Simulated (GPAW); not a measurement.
# Al2O3 (Corundum): one start, several treatments of the self-energy

Wanted: the gap of Al2O3 (Corundum) under several approximations, with cost.

Program: GPAW 26.7.0. Level of theory: PBE and many-body steps on it, plane waves. Results are calculated unless marked as measured.

**The experiments to reproduce.**

- Gap 8.7 eV: optical band gap of host from absorption; optical absorption, quoted from earlier work; bulk crystal (high-purity reference sample) (quoted in “Multi-petahertz electron interference in Cr:Al2O3 solid-state material”, 2018, pmc:5906618).

This is a report of a sequence of runs, with most program output left out.

## (1) The starting structure

Symmetry: R-3c, No. 167, trigonal system. The conventional cell has a = 4.760 Å, b = 4.760 Å, c = 12.996 Å, α = 90.00°, β = 90.00°, γ = 120.00°. Al has 6 O at 1.85 to 1.97 Å nearest. Nearest to O lie 4 Al at 1.85 to 1.97 Å. Farther neighbours and most contacts between anions are not listed.

Structure file:

```cif
data_structure
_symmetry_space_group_name_H-M 'R-3c:H'
_symmetry_Int_Tables_number 167
_cell_length_a 4.7605
_cell_length_b 4.7605
_cell_length_c 12.9956
_cell_angle_alpha 90.000
_cell_angle_beta 90.000
_cell_angle_gamma 120.000
_cell_volume 255.05
loop_
_atom_site_label
_atom_site_type_symbol
_atom_site_symmetry_multiplicity
_atom_site_Wyckoff_symbol
_atom_site_fract_x
_atom_site_fract_y
_atom_site_fract_z
_atom_site_occupancy
Al1 Al 12 c 0.66667 0.33333 0.18549 1
O1 O 18 e 0.64001 0.66667 0.41667 1
```

The cell and positions come from the Crystallography Open Database and are kept as given unless a step says otherwise.

## (2) Empty states on the mesh, 4×4×4 mesh, 203 bands

This step: GPAW 26.7.0; DFT, PBE, plane waves, PAW.

The sums over transitions need many empty states on a uniform mesh; this step solves for them.

run.py reads:

```python
import json
import numpy as np
from gpaw.mpi import world
from gpaw import GPAW

calc = GPAW('gs.gpw').fixed_density(kpts={'size': (4, 4, 4), 'gamma': True},
    parallel={'domain': 1, 'band': 1},
    txt='nscf.txt')
calc.diagonalize_full_hamiltonian(nbands=203)
calc.write('full.gpw', mode='all')
res = {}
kpts = calc.get_ibz_k_points()
res['kpts'] = kpts
res['eigenvalues'] = [calc.get_eigenvalues(kpt=k) for k in range(len(kpts))]
res['n_electrons'] = calc.get_number_of_electrons()

if world.rank == 0:
    with open('result.json', 'w') as f:
        json.dump(res, f, default=lambda x: x.tolist())
```

Launch:

```bash
mpirun -n 8 gpaw python run.py
```

Wall time 54 s (8 MPI ranks of Arm Neoverse V2, shared host); peak memory 6.2 GiB; 7.1 min of CPU time.

Numbers from this step:

```
gap                                                           : 6.226 eV
k of the valence top                                          : 0, 0, 0
k of the conduction bottom                                    : 0, 0, 0
least direct gap                                              : 6.226 eV
k points computed                                             : 14
lowest point of the top converged band, above the valence top : 85.4267 eV
```

On this mesh the gap is 6.226 eV.

## (3) G0W0, Godby-Needs plasmon pole

G0W0 replaces the xc potential by the self-energy, built once from these orbitals. Only a window of levels is corrected, while the sums run over the empty bands that the input names.

This step: G0W0 with a vertex from the rALDA kernel on PBE, plane waves, PAW.

run.py reads:

```python
import json
import numpy as np
from gpaw.mpi import world
from gpaw.response.g0w0 import G0W0

gw = G0W0('full.gpw',
    filename='gw',
    kpts=[0],
    bands=(22, 26),
    ecut=100,
    nbands=193,
    integrate_gamma='WS',
    ppa=True,
    xc='rALDA',
    fxc_mode=None,
    fxc_modes=['GWP', 'GWS', 'GWG'],
    do_GW_too=True)
gw.calculate()
res = {mode: {k: v for k, v in r.items() if k != 'sigma_eskwn'}
       for mode, r in gw.all_results.items()}

if world.rank == 0:
    with open('result.json', 'w') as f:
        json.dump(res, f, default=lambda x: x.tolist())
```

Launch:

```bash
mpirun -n 8 gpaw python run.py
```

Run time: 8.8 min. Hardware: 8 MPI ranks; peak memory 15 GiB.

This step gave:

```yaml
gap_with_the_vertex_in_the_polarisability: 8.409 eV
gap_with_the_vertex_in_the_self_energy: 9.046 eV
gap_with_the_vertex_in_both: 8.773 eV
g0w0_gap_on_the_points_computed: 8.697 eV
least_direct_g0w0_gap_on_the_computed_points: 8.697 eV
z_at_the_valence_top: 0.8176
z_at_the_conduction_bottom: 0.8567
starting_gap_on_the_mesh: 6.226 eV
k_of_the_valence_top: 0, 0, 0
k_of_the_conduction_bottom: 0, 0, 0
```

The gap on the mesh goes from 6.23 eV to 8.70 eV, a correction of +2.47 eV.

## (4) G0W0 with rALDA vertex

run.py, as its differences from that of step 3:

```diff
@@ -9,4 +9,4 @@
     bands=(22, 26),
-    ecut=100,
-    nbands=193,
+    ecut=60,
+    nbands=89,
     integrate_gamma='WS',
@@ -14,5 +14,3 @@
     xc='rALDA',
-    fxc_mode=None,
-    fxc_modes=['GWP', 'GWS', 'GWG'],
-    do_GW_too=True)
+    fxc_mode='GWG')
 gw.calculate()
```

Launch:

```bash
mpirun -n 8 gpaw python run.py
```

Elapsed: 2.2 min, on 8 MPI ranks; peak memory 7.4 GiB; 18 min of CPU time.

This step gave:

| Item | Value |
| --- | --- |
| quasiparticle gap on the points computed | 8.767 eV |
| least direct quasiparticle gap on the computed points | 8.767 eV |
| Z at the valence top | 0.8247 |
| Z at the conduction bottom | 0.8679 |
| starting gap on the mesh | 6.226 eV |
| k of the valence top | 0, 0, 0 |
| k of the conduction bottom | 0, 0, 0 |

Against G0W0 in GPAW (4×4×4 mesh, 193 bands, screening to 100 eV, Godby-Needs plasmon pole), the gap moves by +0.070 eV.

## (5) The runs together

Times are wall times on 8 MPI ranks of Arm Neoverse V2, shared host, good to a factor of about two.

```csv
run,mesh,bands,screening cutoff (eV),DFT gap (eV),gap on the mesh (eV),direct (eV),time
"G0W0, Godby-Needs plasmon pole",4×4×4,193,100,6.226,8.697,8.697,8.8 min
G0W0 with rALDA vertex,4×4×4,89,60,6.226,8.767,8.767,2.2 min
```

## (6) Summary of results

| Quantity | Value |
| --- | --- |
| G0W0, Godby-Needs plasmon pole | 8.697 eV |
| G0W0 with rALDA vertex | 8.767 eV |
| known limits | not at the basis limit |

**Reading.** G0W0 with rALDA vertex: +0.070 eV against G0W0, Godby-Needs plasmon pole, at other bands or cutoff, so not like for like. With the rALDA kernel as a vertex the gap is 8.41 eV (in the polarisability), 9.05 eV (in the self-energy) and 8.77 eV (in both), against 8.70 eV without. Against experiment, by G0W0, Godby-Needs plasmon pole: the gap of 8.70 eV lies −0.003 eV from the measured 8.7 eV (optical, quoted 2018). An exciton line or allowed optical edge lies below the quasiparticle gap by the binding energy; a forbidden edge can push the onset above it. These are gaps on the mesh, at modest bands and cutoff. The calculation has static nuclei and no excitons; a measured gap holds zero-point and thermal motion, which mostly lowers it. Bands and cutoff are finite, so the gap is not at the basis limit. The miss can reach some tenths of an eV and take either sign; the mesh is an error of its own. These stock PAW sets were not made for GW. In the G0W0 runs levels were corrected at 1 k point alone, so a gap called «on the mesh» is the least over those, and an edge elsewhere would be missed.

[Paths, hosts, dates, memory and timing lines, banners, echoed tables and standing remarks are left out of the program output.]

[Logs are printed without paths, hosts, clocks, repeated set-up lines and the standing remarks that a program may print on its own settings, such as how far it seeks lower states.]

[Runs of the session that timed out or met a known fault of the program may be left out.]

[Hosts, paths, dates, database ids (printed as entryN), source tags and the programs' standing remarks are cut or masked in the printed files.]
